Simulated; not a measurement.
# PbS (Galena, Fm-3m): vibrational entropy S against temperature, fitted and tested on a withheld row

The database entry behind the starting cell differs from later determinations by our own check (about 0.1 % short), so it need not match the best structure at ambient conditions.

System: PbS (Galena, Fm-3m), 1 Pb and 1 S in the cell. Cell as run: a = 4.134, b = 4.134, c = 4.134 Å, angles 60.0, 60.0, 60.0°, 2 atoms. From the study “PbS (Galena, Fm-3m): phonons and vibrational spectra”.

Method: DFT LDA, scalar-relativistic, plane waves, PAW. Settings shared by all rows: cutoff 420 eV, 12×12×12 k-mesh, 4×4×4 q-mesh, Gaussian occupations, smearing width 0.01 eV. The program's warnings: eigensolver not converged. Without the field, the optical modes at Γ form one degenerate level at 59 cm⁻¹. Spin-orbit coupling is left out, which can matter for the heavy elements here. A phonon run warned that its eigensolver left some bands unconverged in a pass. These are harmonic frequencies at zero temperature: anharmonic shifts, linewidths and thermal expansion are left out.

Harmonic thermodynamic functions per atom, from the density of states. Interpolated from a 4×4×4 q mesh.

Results; the value marked ? is withheld:

```tsv
temperature (K)	vibrational entropy S (J/mol-atom/K)
0	0.00
50	8.48
100	19.46
200	34.36
300	43.96
400	?
500	56.44
600	60.94
700	64.76
800	68.07
900	70.99
1000	73.61
```

Fit the rows given and predict the vibrational entropy S at temperature = 400 K.

**Law.** At high temperature the harmonic entropy is S = 3R [ln(T/θ₀) + 1] + b/T², with kθ₀ the geometric mean of ħω, so S − 3R ln T is a straight line in 1/T² (3R = 24.943 J/(mol K), T in K). Only rows from 300 K up are used. In symbols, S − 3R ln T = c0 + c1 (10⁴/T²), with vibrational entropy S in J/mol-atom/K.

**Fit.** Least squares on 7 rows: the means are 0.0338953 for 10⁴/T² and -98.5996 for S − 3R ln T; the sums about the means are Sxx = 0.00758787 and Sxy = 0.0284473. So c1 = Sxy/Sxx = 3.749 and c0 = -98.5996 − c1 × 0.0338953 = -98.7267.

```tsv
temperature (K)	10⁴/T²	S − 3R ln T	computed	fit	computed − fit
300	0.11111	-98.3117	43.96	43.962	-0.002
500	0.04	-98.5735	56.44	56.437	0.003
600	0.027778	-98.6212	60.94	60.939	0.001
700	0.020408	-98.6462	64.76	64.756	0.004
800	0.015625	-98.6669	68.07	68.069	0.001
900	0.012346	-98.6849	70.99	70.994	-0.004
1000	0.01	-98.6929	73.61	73.614	-0.004
```

The intercept is 3R (1 − ln θ₀), so θ₀ = exp(1 − c0/3R) = 142 K, or 98.9 cm⁻¹.

**Prediction.** At temperature = 400 K, 10⁴/T² = 0.0625, the fit gives S − 3R ln T = -98.4924, so the law predicts 50.955 J/mol-atom/K. The computed value is 50.96 J/mol-atom/K, within one unit of its last digit of the prediction. The row lies between fitted rows, so this is an interpolation.

Measured cost: 16 min on 4 threads of Arm Neoverse N1, overloaded host (DFPT phonons, LDA, PbS, 2 atoms, k-mesh 12×12×12, cutoff 420 eV, q-mesh 4×4×4).

[Logs are printed without paths, hosts, clocks, repeated set-up lines and the standing remarks that a program may print on its own settings, such as how far it seeks lower states.]

[Hosts, paths, dates, database ids (printed as entryN), source tags and the programs' standing remarks are cut or masked in the printed files.]
